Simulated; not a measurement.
# Charge state +1 of Sc_Zr in ZrO2 (P2_1/c)

How does the lattice of ZrO2 (P2_1/c) respond to Sc_Zr at charge +1, and which states lie at the filling edge? The model is a cell of 96 host atoms with 1 Zr taken out and 1 Sc put in.

Program: an electronic-structure code. Level of theory: plane-wave PAW DFT, r2SCAN; relaxation and single points of a defect supercell at fixed charge in a uniform background. Results are calculated unless marked as measured.

## (1) The starting structure

The cell holds 96 atoms: 31 Zr, 64 O and 1 Sc. Cell: a = 10.304 Å, b = 10.454 Å, c = 10.658 Å, α = 90.0°, β = 99.4°, γ = 90.0°. It derives from ZrO2 (space group P2_1/c). Nearest the centre at fractional (0.638, 0.521, 0.605): Sc88 at 0.00 Å, O90 at 2.05 Å, O24 at 2.07 Å, O68 at 2.15 Å, O77 at 2.16 Å, O91 at 2.17 Å, O93 at 2.26 Å, O58 at 2.27 Å. The cell carries charge +1.

The host's dielectric constants go in as inputs: principal values (4.99, 5.46, 5.48) for the electrons alone, principal values (17.55, 22.75, 24.92) with the ions, computed on the host (DFPT, PBEsol, on the r2SCAN cell), and a cell off the functional's own equilibrium shifts the ionic part.

The cell's shortest repeat is 10.3 Å.

## (2) Geometry, r2SCAN

Each atom starts 0.05 Å or so off its site in a random direction. Forces are taken at one point at (¼, ¼, ¼). The cell holds 1 electron fewer than the neutral one, with a uniform background that keeps it neutral on the whole.

File qp1.relax/input.yaml:

```yaml
crystal:
  lattice:
    - [10.30448712, 0.0, 0.00352834]
    - [0.0, 10.45403705, 0.0]
    - [-1.74354127, 0.0, 10.51483505]
  atoms:
    - { symbol: Zr, position: [0.36192815, 0.47894413, 0.39512011] }
    - { symbol: Zr, position: [0.36192815, 0.27105587, 0.14512011] }
[... 7 atom lines left out ...]
    - { symbol: O, position: [0.22480158, 0.37131398, 0.48895345] }
    - { symbol: O, position: [0.4653976, 0.33315554, 0.32798761] }
[... 1 atom line left out ...]
    - { symbol: Zr, position: [0.36192815, 0.47894413, 0.89512011] }
    - { symbol: Zr, position: [0.36192815, 0.27105587, 0.64512011] }
[... 8 atom lines left out ...]
    - { symbol: O, position: [0.4653976, 0.33315554, 0.82798761] }
    - { symbol: O, position: [0.4653976, 0.41684446, 0.57798761] }
[... 4 atom lines left out ...]
    - { symbol: O, position: [0.0346024, 0.58315554, 0.42201239] }
[... 3 atom lines left out ...]
    - { symbol: O, position: [0.27519842, 0.62131398, 0.26104655] }
[... 1 atom line left out ...]
    - { symbol: O, position: [0.4653976, 0.83315554, 0.32798761] }
[... 2 atom lines left out ...]
    - { symbol: Zr, position: [0.36192815, 0.77105587, 0.64512011] }
[... 2 atom lines left out ...]
    - { symbol: O, position: [0.0346024, 0.58315554, 0.92201239] }
    - { symbol: O, position: [0.0346024, 0.66684446, 0.67201239] }
    - { symbol: O, position: [0.27519842, 0.62868602, 0.51104655] }
[... 1 atom line left out ...]
    - { symbol: O, position: [0.27519842, 0.62131398, 0.76104655] }
[... 1 atom line left out ...]
    - { symbol: O, position: [0.4653976, 0.83315554, 0.82798761] }
    - { symbol: O, position: [0.4653976, 0.91684446, 0.57798761] }
    - { symbol: Zr, position: [0.86192815, 0.47894413, 0.39512011] }
[... 1 atom line left out ...]
    - { symbol: Zr, position: [0.63807185, 0.22894413, 0.35487989] }
[... 4 atom lines left out ...]
    - { symbol: O, position: [0.72480158, 0.37868602, 0.23895345] }
[... 1 atom line left out ...]
    - { symbol: O, position: [0.72480158, 0.37131398, 0.48895345] }
[... 2 atom lines left out ...]
    - { symbol: Zr, position: [0.86192815, 0.47894413, 0.89512011] }
    - { symbol: Zr, position: [0.86192815, 0.27105587, 0.64512011] }
    - { symbol: Zr, position: [0.63807185, 0.22894413, 0.85487989] }
[... 2 atom lines left out ...]
    - { symbol: O, position: [0.5346024, 0.16684446, 0.67201239] }
    - { symbol: O, position: [0.77519842, 0.12868602, 0.51104655] }
    - { symbol: O, position: [0.72480158, 0.37868602, 0.73895345] }
    - { symbol: O, position: [0.77519842, 0.12131398, 0.76104655] }
    - { symbol: O, position: [0.72480158, 0.37131398, 0.98895345] }
    - { symbol: O, position: [0.9653976, 0.33315554, 0.82798761] }
    - { symbol: O, position: [0.9653976, 0.41684446, 0.57798761] }
[... 2 atom lines left out ...]
    - { symbol: Zr, position: [0.63807185, 0.72894413, 0.35487989] }
[... 1 atom line left out ...]
    - { symbol: O, position: [0.5346024, 0.58315554, 0.42201239] }
    - { symbol: O, position: [0.5346024, 0.66684446, 0.17201239] }
    - { symbol: O, position: [0.77519842, 0.62868602, 0.01104655] }
[... 1 atom line left out ...]
    - { symbol: O, position: [0.77519842, 0.62131398, 0.26104655] }
    - { symbol: O, position: [0.72480158, 0.87131398, 0.48895345] }
[... 3 atom lines left out ...]
    - { symbol: Zr, position: [0.86192815, 0.77105587, 0.64512011] }
    - { symbol: Zr, position: [0.63807185, 0.72894413, 0.85487989] }
    - { symbol: Sc, position: [0.63807185, 0.52105587, 0.60487989] }
    - { symbol: O, position: [0.5346024, 0.58315554, 0.92201239] }
    - { symbol: O, position: [0.5346024, 0.66684446, 0.67201239] }
    - { symbol: O, position: [0.77519842, 0.62868602, 0.51104655] }
    - { symbol: O, position: [0.72480158, 0.87868602, 0.73895345] }
    - { symbol: O, position: [0.77519842, 0.62131398, 0.76104655] }
[... 2 atom lines left out ...]
    - { symbol: O, position: [0.9653976, 0.91684446, 0.57798761] }
  host:
    repeats: [2, 2, 2]
    atoms:
      - { symbol: Zr, position: [0.7238563, 0.95788826, 0.79024022] }
      - { symbol: Zr, position: [0.7238563, 0.54211174, 0.29024022] }
      # ... 10 more atoms of the perfect host
total_charge: 1
basis:
  ecutwfc: 500
  xc_grid: 2
hamiltonian:
  xc: r2scan
  pseudopotentials: { kind: paw, paw: { folder: soft_1 } }
kpoints:
  mp_grid: { grid: [1, 1, 1], shift: [0.25, 0.25, 0.25] }
scf:
  occupations: { method: fixed }
  max_iter: 60
output:
  forces: true
  charged_corrections:
    epsilon: [[5.41, 0.0, 0.17], [0.0, 5.46, 0.0], [0.17, 0.0, 5.06]]
    static_epsilon: [[24.57, 0.0, 1.56], [0.0, 22.75, 0.0], [1.56, 0.0, 17.9]]
    defect_position: [0.638072, 0.521056, 0.60488]
relax:
  f_tol: 0.02
  max_steps: 80
  random_displacement: { amplitude: 0.05, seed: 7279 }
checkpoint:
  write: "../qp1.relax.run"
  compress: false
  write_wavefunctions: true
  write_every: 100000
```

Started as:

```bash
dft run input.yaml --threads 8 --pin off --max-ram 15073MiB --backend cpu --events-out ev --progress --plain --runs-dir out
```

Numbers of over 12 decimals in the logs are rounded to 6 here.

The program printed:

```text
[... repeated set-up lines and file paths are left out, and long positions are rounded to six places ...]
Engine: dft, aarch64-unknown-linux-gnu
Pseudopotentials: kind: paw
Pseudopotential: Zr, paw, valence charge 12, recommended cutoff 500 eV (meta_gga), soft_1/Zr.paw
Pseudopotential: O, paw, valence charge 6, recommended cutoff 500 eV (meta_gga), soft_1/O.paw
Pseudopotential: Sc, paw, valence charge 11, recommended cutoff 500 eV (meta_gga), soft_1/Sc.paw
Functional definition: r2SCAN
  parameter k0 = 0.174
  parameter k1 = 0.065
  parameter a1 = 4.9479
  exchange = r2scan_x(k0 = k0, k1 = k1, a1 = a1)
  correlation = r2scan_c
Crystal: 96 atoms, lattice volume = 1132.759 Å³
Basis set: ecut = 500 eV, 28759 PW (Γ), exchange–correlation on 160×160×160 points (8 copies of the dense FFT grid, shifted against one another)
Bands: 479, of which v1, the nominal top of the filled ones, is band 383 counted from 1 (382 counted from 0)
Symmetry: 1 space group operations
k-points: 1
Non-local potential: Zr, projectors of the file, l = 0: 3, l = 1: 2, l = 2: 2, l = 3: 1
Non-local potential: O, projectors of the file, l = 0: 2, l = 1: 2, l = 2: 1
Non-local potential: Sc, projectors of the file, l = 0: 3, l = 1: 2, l = 2: 3, l = 3: 1
PAW form: soft (Blöchl's): semilocal exchange-correlation on the pseudo side does not see the compensation charge
PAW frozen core: Zr, regenerated for the run's functional (the file was generated under x = pbe(κ = 0.804, μ = 0.219515), c = pbe(β = 0.066725))
PAW frozen core: O, regenerated for the run's functional (the file was generated under x = pbe(κ = 0.804, μ = 0.219515), c = pbe(β = 0.066725))
PAW frozen core: Sc, regenerated for the run's functional (the file was generated under x = pbe(κ = 0.804, μ = 0.219515), c = pbe(β = 0.066725))
PAW one-centre angular grid: Zr, 590 points (default); XC on 160 Gauss nodes
PAW one-centre angular grid: O, 302 points (default); XC on 160 Gauss nodes
PAW one-centre angular grid: Sc, 590 points (default); XC on 224 Gauss nodes
Initial density: superposition of atomic densities (chi_scale 0.1, normalization cell, long waves kept (reshape's long-wave potential 0.12 eV rms))
Initial wavefunctions: pseudopotential atomic-orbital guess
Functional: x = r2scan, c = r2scan; τ floored in thin density (d = 2e-4 eV/Å³)
SCF iter   1: F=—  HF=-168771.794255 eV  |F-HF|=—  |Δ(HF+E_count)|=         —  Δρ=6.48e-2  dr2=4.92e1  dr2_τ=8.44e0  ethr=3.10e-3  ⟨swp⟩=5.0  Hψ=1312  notcnv=0  defer=93
preconditioner: auto → Resta (q_TF=auto, 2.556 Å⁻¹)  ε∞=3.7  [insulator: Δε(μ)=0.240 eV  Ē_g=17.813 eV  n_scr=316 (ndim 8)  ℏωp=29.2 eV  f_vac=0.000  ε∞_Penn≈3.7]
SCF iter   2: F=—  HF=-168773.430878 eV  |F-HF|=—  |Δ(HF+E_count)|=    1.64e0  Δρ=4.30e-2  dr2=2.10e1  dr2_τ=1.95e0  ethr=3.10e-3  ⟨swp⟩=2.0  Hψ=770  notcnv=0  defer=91
SCF iter   3: F=—  HF=-168776.409374 eV  |F-HF|=—  |Δ(HF+E_count)|=    2.98e0  Δρ=3.51e-2  dr2=1.80e1  dr2_τ=1.20e0  ethr=2.74e-3  ⟨swp⟩=3.0  Hψ=1164  notcnv=0  defer=91
SCF iter   4: F=—  HF=-168775.082700 eV  |F-HF|=—  |Δ(HF+E_count)|=    1.33e0  Δρ=1.53e-2  dr2=4.43e0  dr2_τ=1.94e-1  ethr=2.34e-3  ⟨swp⟩=2.0  Hψ=518  notcnv=0  defer=93
SCF iter   5: F=—  HF=-168774.994926 eV  |F-HF|=—  |Δ(HF+E_count)|=   8.78e-2  Δρ=1.77e-2  dr2=4.29e0  dr2_τ=2.71e-1  ethr=5.79e-4  ⟨swp⟩=3.0  Hψ=715  notcnv=0  defer=93
SCF iter   6: F=—  HF=-168774.749570 eV  |F-HF|=—  |Δ(HF+E_count)|=   2.45e-1  Δρ=1.05e-2  dr2=2.24e0  dr2_τ=9.96e-2  ethr=5.60e-4  ⟨swp⟩=2.0  Hψ=485  notcnv=0  defer=94
SCF iter   7: F=—  HF=-168774.690602 eV  |F-HF|=—  |Δ(HF+E_count)|=   5.90e-2  Δρ=7.02e-3  dr2=1.04e0  dr2_τ=3.24e-2  ethr=2.93e-4  ⟨swp⟩=2.0  Hψ=513  notcnv=0  defer=94
SCF iter   8: F=—  HF=-168774.660245 eV  |F-HF|=—  |Δ(HF+E_count)|=   3.04e-2  Δρ=5.98e-3  dr2=7.71e-1  dr2_τ=3.54e-2  ethr=1.35e-4  ⟨swp⟩=3.0  Hψ=412  notcnv=0  defer=94
SCF iter   9: F=—  HF=-168774.642284 eV  |F-HF|=—  |Δ(HF+E_count)|=   1.80e-2  Δρ=3.31e-3  dr2=2.41e-1  dr2_τ=4.45e-3  ethr=1.01e-4  ⟨swp⟩=2.0  Hψ=389  notcnv=0  defer=94
SCF iter  10: F=—  HF=-168774.638259 eV  |F-HF|=—  |Δ(HF+E_count)|=   4.03e-3  Δρ=2.52e-3  dr2=1.54e-1  dr2_τ=3.02e-3  ethr=3.14e-5  ⟨swp⟩=2.0  Hψ=389  notcnv=0  defer=94
SCF iter  11: F=—  HF=-168774.638075 eV  |F-HF|=—  |Δ(HF+E_count)|=   1.84e-4  Δρ=2.14e-3  dr2=1.12e-1  dr2_τ=3.26e-3  ethr=2.01e-5  ⟨swp⟩=2.0  Hψ=390  notcnv=0  defer=94
SCF iter  12: F=—  HF=-168774.635839 eV  |F-HF|=—  |Δ(HF+E_count)|=   2.24e-3  Δρ=6.55e-4  dr2=7.67e-3  dr2_τ=4.77e-4  ethr=1.46e-5  ⟨swp⟩=1.0  Hψ=388  notcnv=0  defer=91
SCF iter  13: F=—  HF=-168774.633842 eV  |F-HF|=—  |Δ(HF+E_count)|=   2.00e-3  Δρ=3.65e-4  dr2=2.12e-3  dr2_τ=1.58e-4  ethr=1.00e-6  ⟨swp⟩=1.0  Hψ=479  notcnv=0  defer=93
SCF iter  14: F=—  HF=-168774.633837 eV  |F-HF|=—  |Δ(HF+E_count)|=   4.99e-6  Δρ=4.53e-4  dr2=5.15e-3  dr2_τ=8.86e-5  ethr=2.76e-7  ⟨swp⟩=1.0  Hψ=388  notcnv=0  defer=93  recentre
SCF iter  15: F=—  HF=-168774.633831 eV  |F-HF|=—  |Δ(HF+E_count)|=   5.51e-6  Δρ=3.04e-4  dr2=1.99e-3  dr2_τ=6.53e-5  ethr=2.76e-7  ⟨swp⟩=1.0  Hψ=388  notcnv=0  defer=93
SCF iter  16: F=—  HF=-168774.633800 eV  |F-HF|=—  |Δ(HF+E_count)|=   3.07e-5  Δρ=1.08e-4  dr2=2.46e-4  dr2_τ=3.86e-6  ethr=2.59e-7  ⟨swp⟩=1.0  Hψ=388  notcnv=0  defer=93
SCF iter  17: F=—  HF=-168774.633806 eV  |F-HF|=—  |Δ(HF+E_count)|=   5.64e-6  Δρ=9.59e-5  dr2=1.67e-4  dr2_τ=5.61e-6  ethr=3.21e-8  ⟨swp⟩=1.0  Hψ=388  notcnv=0  defer=93
SCF iter  18: F=—  HF=-168774.633804 eV  |F-HF|=—  |Δ(HF+E_count)|=   2.11e-6  Δρ=3.09e-5  dr2=1.38e-5  dr2_τ=5.54e-7  ethr=2.19e-8  ⟨swp⟩=1.0  Hψ=388  notcnv=0  defer=93
SCF iter  19: F=-168774.633803 eV  HF=-168774.633804 eV  |F-HF|=9.98e-7  |Δ(HF+E_count)|=   1.80e-8  Δρ=1.07e-5  dr2=1.63e-6  dr2_τ=8.09e-8  ethr=1.31e-9  ⟨swp⟩=3.0  Hψ=1053  notcnv=0
SCF 1 converged in 19 iterations: F = -168774.633803 eV  dr2 = 1.63e-6
  greatest PAW one-centre occupation: 1.005 electrons in one spin orbital (limit 2), on the Zr atom at site 86 (counted from 0), in its partial waves of l = 0
relax step   1: F+E_penalty+E_count = -168774.63380290 eV  Δ(F+E_penalty+E_count) = +0.000e0 eV  max|allowed force component| = 1.779e0 eV/Å  Δτ_max = 0.0000 Å  (19 SCF iters, dr2 threshold 1.00e-5 eV, accepted)
[... the SCF cycles and remarks between the steps are left out from here to the last step ...]
relax step   2: F+E_penalty+E_count = -168775.89400439 eV  Δ(F+E_penalty+E_count) = -1.260e0 eV  max|allowed force component| = 9.646e-1 eV/Å  Δτ_max = 0.1275 Å  (14 SCF iters, dr2 threshold 1.00e-4 eV, accepted)
relax step   3: F+E_penalty+E_count = -168776.54506569 eV  Δ(F+E_penalty+E_count) = -6.511e-1 eV  max|allowed force component| = 2.886e-1 eV/Å  Δτ_max = 0.2000 Å  (18 SCF iters, dr2 threshold 5.82e-5 eV, accepted)
relax step   4: F+E_penalty+E_count = -168776.74375722 eV  Δ(F+E_penalty+E_count) = -1.987e-1 eV  max|allowed force component| = 8.623e-2 eV/Å  Δτ_max = 0.1493 Å  (15 SCF iters, dr2 threshold 7.46e-6 eV, accepted)
relax step   5: F+E_penalty+E_count = -168776.75372798 eV  Δ(F+E_penalty+E_count) = -9.971e-3 eV  max|allowed force component| = 5.259e-2 eV/Å  Δτ_max = 0.0312 Å  (15 SCF iters, dr2 threshold 6.64e-7 eV, accepted)
relax step   6: F+E_penalty+E_count = -168776.75495273 eV  Δ(F+E_penalty+E_count) = -1.225e-3 eV  max|allowed force component| = 2.403e-2 eV/Å  Δτ_max = 0.0118 Å  (13 SCF iters, accepted)
SCF iter   1: F=—  HF=-168776.756644 eV  |F-HF|=—  |Δ(HF+E_count)|=         —  Δρ=1.82e-4  dr2=3.85e-4  dr2_τ=3.32e-3  ethr=1.62e-5  ⟨swp⟩=4.0  Hψ=652  notcnv=0  defer=94
SCF iter   2: F=—  HF=-168776.757230 eV  |F-HF|=—  |Δ(HF+E_count)|=   5.87e-4  Δρ=9.16e-4  dr2=2.48e-2  dr2_τ=5.09e-4  ethr=5.03e-8  ⟨swp⟩=2.0  Hψ=862  notcnv=0  defer=92
SCF iter   3: F=—  HF=-168776.758095 eV  |F-HF|=—  |Δ(HF+E_count)|=   8.65e-4  Δρ=2.09e-3  dr2=1.31e-1  dr2_τ=2.58e-3  ethr=5.03e-8  ⟨swp⟩=2.0  Hψ=610  notcnv=0  defer=92  recentre
SCF iter   4: F=—  HF=-168776.756968 eV  |F-HF|=—  |Δ(HF+E_count)|=   1.13e-3  Δρ=1.09e-4  dr2=2.65e-4  dr2_τ=7.71e-6  ethr=5.03e-8  ⟨swp⟩=2.0  Hψ=583  notcnv=0  defer=92
SCF iter   5: F=—  HF=-168776.756985 eV  |F-HF|=—  |Δ(HF+E_count)|=   1.67e-5  Δρ=4.77e-5  dr2=6.06e-5  dr2_τ=2.50e-6  ethr=3.46e-8  ⟨swp⟩=1.0  Hψ=387  notcnv=0  defer=92
SCF iter   6: F=—  HF=-168776.755166 eV  |F-HF|=—  |Δ(HF+E_count)|=   1.82e-3  Δρ=2.36e-5  dr2=1.49e-5  dr2_τ=2.14e-7  ethr=7.91e-9  ⟨swp⟩=1.0  Hψ=387  notcnv=0  defer=92
SCF iter   7: F=—  HF=-168776.755166 eV  |F-HF|=—  |Δ(HF+E_count)|=   1.20e-7  Δρ=7.02e-6  dr2=5.93e-7  dr2_τ=5.52e-8  ethr=1.95e-9  ⟨swp⟩=1.0  Hψ=387  notcnv=0  defer=92
SCF iter   8: F=—  HF=-168776.755167 eV  |F-HF|=—  |Δ(HF+E_count)|=   3.24e-8  Δρ=6.37e-6  dr2=1.09e-6  dr2_τ=2.98e-8  ethr=7.74e-11  ⟨swp⟩=2.0  Hψ=525  notcnv=0  defer=92
SCF iter   9: F=—  HF=-168776.755166 eV  |F-HF|=—  |Δ(HF+E_count)|=   5.18e-9  Δρ=2.03e-6  dr2=1.05e-7  dr2_τ=2.56e-9  ethr=7.74e-11  ⟨swp⟩=1.0  Hψ=387  notcnv=0  defer=92
SCF iter  10: F=-168776.755166 eV  HF=-168776.755166 eV  |F-HF|=4.45e-9  |Δ(HF+E_count)|=   1.37e-9  Δρ=7.90e-7  dr2=7.91e-9  dr2_τ=7.96e-10  ethr=1.31e-11  ⟨swp⟩=3.0  Hψ=1059  notcnv=0
SCF 7 converged in 10 iterations: F = -168776.755166 eV  dr2 = 7.91e-9
relax step   7: F+E_penalty+E_count = -168776.75516649 eV  Δ(F+E_penalty+E_count) = -2.138e-4 eV  max|allowed force component| = 6.043e-3 eV/Å  Δτ_max = 0.0026 Å  (10 SCF iters, accepted)
NSCF: frozen V_eff on 1 k-points
the band table was solved once a step of the walk had ended and its energy, with any forces and stress, was formed, with the checks that follow a solve (1955 applications of the Hamiltonian). They found nothing against the state; [...]
iter 1 solved again at ethr=1.02e-12 eV; its pass at ethr=3.10e-3 eV (dr2=7.79e-9 eV) is discarded
SCF iter   1: F=—  HF=-168776.755166 eV  |F-HF|=—  |Δ(HF+E_count)|=         —  Δρ=7.91e-7  dr2=7.92e-9  dr2_τ=7.98e-10  ethr=1.02e-12  ⟨swp⟩=2.0  Hψ=1703  notcnv=0
SCF iter   2: F=—  HF=-168776.755167 eV  |F-HF|=—  |Δ(HF+E_count)|=   4.42e-9  Δρ=3.54e-6  dr2=3.57e-7  dr2_τ=7.77e-9  ethr=1.02e-12  ⟨swp⟩=3.0  Hψ=1004  notcnv=0  recentre
SCF iter   3: F=—  HF=-168776.755167 eV  |F-HF|=—  |Δ(HF+E_count)|=  8.15e-10  Δρ=4.26e-6  dr2=5.42e-7  dr2_τ=1.13e-8  ethr=1.02e-12  ⟨swp⟩=2.0  Hψ=589  notcnv=0
SCF iter   4: F=-168776.755166 eV  HF=-168776.755166 eV  |F-HF|=1.16e-10  |Δ(HF+E_count)|=   4.95e-9  Δρ=3.52e-7  dr2=1.35e-9  dr2_τ=8.64e-11  ethr=1.02e-12  ⟨swp⟩=1.0  Hψ=871  notcnv=0
SCF 8 converged in 4 iterations: F = -168776.755166 eV  dr2 = 1.35e-9
NSCF: frozen V_eff on 1 k-points
the band table was solved once a step of the walk had ended and its energy, with any forces and stress, was formed, with the checks that follow a solve (1345 applications of the Hamiltonian). They found nothing against the state; [...]
SCF converged after 4 iterations
Free energy (F): -168776.755166 eV
Harris-Foulkes:  -168776.755166 eV  (|F-HF|=1.16e-10)
Internal energy: -168776.755166 eV  (E = F + TS)
E sigma→0 (E₀):  -168776.755166 eV
Fermi energy:    9.777549 eV
--- Per-component energies (eV) ---
  E_band       = -3752.267921
  E_kinetic    = 20901.646153
  E_local      = -40085.974970  (includes V_loc(G=0)·N_el)
  E_nonlocal   = 5659.810352
  E_hartree    = 13984.048541
  E_xc         = -9306.118757
  E_vxc        = -13008.545939  (∫ρ·V_xc dr)
  E_paw        = -103930.712987  (= ΣΔE_a)
  E_vpaw       = -5983.839353  (= ΣTr[D̂ρ^β])
  E_aug_tail   = 0.017031  (compensation charges beyond the density's cutoff)
  E_vtau       = 796.521286  (kinetic-family band-sum trace: ∫τ·v_τ [+ j·A + Jᵃ·Aᵃ] dr)
  E_ewald      = -55992.080810
  E_core_change = -7.389720  (= ΣΔE_core)
  E_smearing   = -0.000000  (= −TS)
  E_closure    = 0.000000  (closes the sum)
  E_deformation_potential = 20.038663  (in the stress; not in F)
  Σ components = -168776.755166   (vs F -168776.755166, Δ=0.00e0)
--- Forces (eV/Å), atoms counted from 1 ---
  atom   1  Zr    -0.00200289    -0.00165133     0.00145971
  atom   2  Zr    -0.00112215    -0.00147884     0.00051387
  [... 21 atoms left out ...]
  atom  24  O      0.00127151    -0.00007958    -0.00058954
  [... 33 atoms left out ...]
  atom  58  O     -0.00219331    -0.00149330    -0.00144921
  [... 9 atoms left out ...]
  atom  68  O     -0.00133171    -0.00025228    -0.00020220
  [... 8 atoms left out ...]
  atom  77  O      0.00108029    -0.00167021     0.00217919
  [... 9 atoms left out ...]
  atom  87  Zr    -0.00226326     0.00287327     0.00145122
  atom  88  Sc     0.00012392    -0.00026588     0.00202926
  [... 1 atom left out ...]
  atom  90  O      0.00541283    -0.00533595    -0.00060015
  atom  91  O     -0.00153697    -0.00478317    -0.00147451
  [... 1 atom left out ...]
  atom  93  O      0.00105033     0.00034885    -0.00305849
  [... 3 atoms left out ...]
  max |Σ_I F_I| component: 3.30e-3 eV/Å
--- Charged-cell corrections in eV (Makov–Payne, q = +1.000 e, ε = [[24.570, 0.000, 1.560], [0.000, 22.750, 0.000], [1.560, 0.000, 17.900]]) ---
  F (periodic)     = -168776.755166  (uncorrected; the corrections below are reported, never added to it)
  E_corr1          = +0.090423  (monopole, q²α_M/2ε̄L, of the cell on which ε is isotropic)
  F Makov-Payne    = -168776.664744  (F + E_corr1; no measured alignment; for a localised charge, not one spread in a band: unchecked)
  no potential alignment in this run, which stands beside a crystal: run the host's input off dft write-host-input, and read the two finished runs by dft place-levels (neither reads a slab, a wire or a sheet, whose cell leaves a vacuum)
--- Band table (eV) ---
  k-point 0: bands = ["-39.2304", "-39.1117", "-39.1011", "-39.0994", [... 471 left out ...] "17.3042", "17.3223", "17.3385", "17.4021"]
--- Relaxed structure (7 steps of the walk, 7 accepted, 0 SCFs on fresh bases) ---
  F+E_penalty+E_count = -168776.75516649 eV   max|allowed force component| = 6.043e-3 eV/Å
  atoms:
    - { symbol: Zr, position: [0.362718, 0.479425, 0.396760] }
    - { symbol: Zr, position: [0.361052, 0.269922, 0.145355] }
    [... 21 atoms left out ...]
    - { symbol: O, position: [0.465746, 0.413417, 0.576829] }
    [... 33 atoms left out ...]
    - { symbol: O, position: [0.726628, 0.369251, 0.488865] }
    [... 9 atoms left out ...]
    - { symbol: O, position: [0.726264, 0.377010, 0.740808] }
    [... 8 atoms left out ...]
    - { symbol: O, position: [0.531917, 0.585755, 0.421553] }
    [... 9 atoms left out ...]
    - { symbol: Zr, position: [0.639098, 0.727598, 0.853169] }
    - { symbol: Sc, position: [0.638209, 0.518418, 0.603305] }
    [... 1 atom left out ...]
    - { symbol: O, position: [0.533060, 0.664740, 0.673423] }
    - { symbol: O, position: [0.776402, 0.628730, 0.508880] }
    [... 1 atom left out ...]
    - { symbol: O, position: [0.777770, 0.623096, 0.762607] }
    [... 3 atoms left out ...]
```

The job ended after 3.9 min (8 threads of Arm Neoverse V2, shared host; peak memory 4.3 GiB).

Relaxation path:

```tsv
step	energy less that of the first step (eV)	largest force component (eV/Å)
1	0.0000	1.7787
2	-1.2602	0.9646
3	-1.9113	0.2886
4	-2.1100	0.0862
5	-2.1199	0.0526
6	-2.1211	0.0240
7	-2.1214	0.0060
```

The atoms that moved most (Å, from the sites as typed, ahead of the random displacement, the mean shift of all atoms taken out):

```tsv
atom	dx	dy	dz	length
Zr86	-0.025	-0.037	-0.010	0.045
O77	-0.026	0.031	-0.007	0.041
O71	0.026	0.026	-0.009	0.038
O93	0.025	0.023	0.015	0.037
O24	0.007	-0.032	-0.014	0.035
O53	-0.019	0.025	0.010	0.033
Zr49	-0.026	0.013	0.015	0.033
O89	-0.023	0.020	0.010	0.032
```

The largest force component ends at 0.0060 eV/Å, within the tolerance of 0.02 eV/Å. The energy fell by 2.12 eV, counted from the randomly displaced start.

Neighbours of Sc88 at the end:

```tsv
atom	distance (Å)
O24	2.069
O90	2.082
O68	2.173
O77	2.181
O91	2.200
O58	2.261
O93	2.313
Zr1	3.321
```

[end of part 1 of 2]

[Logs are printed without paths, hosts, clocks, repeated set-up lines and the standing remarks that a program may print on its own settings, such as how far it seeks lower states.]

[Hosts, paths, dates, database ids (printed as entryN), source tags and the programs' standing remarks are cut or masked in the printed files.]

[A defect's name tells the site on which it was built; relaxed atoms can leave that site.]

[For some hosts the program warned that the k-mesh of the response run may be too coarse for force constants and the static dielectric constant; such warnings are not shown here.]
